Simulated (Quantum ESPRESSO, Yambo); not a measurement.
A convergence test on Mg2Si (Fm-3m).

```
Mg Si
1.0
     0.00000    3.17500    3.17500
     3.17500    0.00000    3.17500
     3.17500    3.17500    0.00000
Mg Si
2 1
Cartesian
  1.5875 1.5875 1.5875
  4.7625 4.7625 4.7625
  0.0000 0.0000 0.0000
```

The cell and positions come from the Crystallography Open Database and are kept as given unless a step says otherwise.

Program: Yambo 5.3.0; PBE start, 4×4×4 mesh, Godby-Needs plasmon pole.

```
bands  screening cutoff (eV)  gap on the mesh (eV)
  116                  163.3                 0.621
  423                  163.3                 0.675
  116                  272.1                 0.623
```

If the two steps added up, what gap would 423 bands at 272.1 eV give? Do they add up?

From the first row, the second adds +0.054 eV and the third +0.002 eV, so the sum predicts 0.621 +0.054 +0.002 = 0.677 eV. The run gave 0.685 eV, +0.008 eV from that. The steps nearly add up here.

Limits: not at the basis limit; coarse k mesh.

Measured cost of this study's runs, whether or not they are used above (PBE, Mg2Si, 3 atoms, cutoff 76 Ry), all on 4 MPI ranks of Arm Neoverse V1, shared host:

| program | run | k-mesh | bands | wall time |
| --- | --- | --- | --- | --- |
| Quantum ESPRESSO's pw.x | SCF | 6×6×6 | – | 6.9 s |
| Quantum ESPRESSO's pw.x | states at fixed density | 4×4×4 | 423 | 65 s |

Each time is that of one step. Some steps read the files of earlier runs, which need not all be listed here.

[Paths, hosts, dates, memory and timing lines, banners, echoed tables and standing remarks are left out of the program output.]

[Logs are printed without paths, hosts, clocks, repeated set-up lines and the standing remarks that a program may print on its own settings, such as how far it seeks lower states.]

[Runs of the session that timed out or met a known fault of the program may be left out.]

[Hosts, paths, dates, database ids (printed as entryN), source tags and the programs' standing remarks are cut or masked in the printed files.]

[This study's Quantum ESPRESSO runs used version 7.5.]
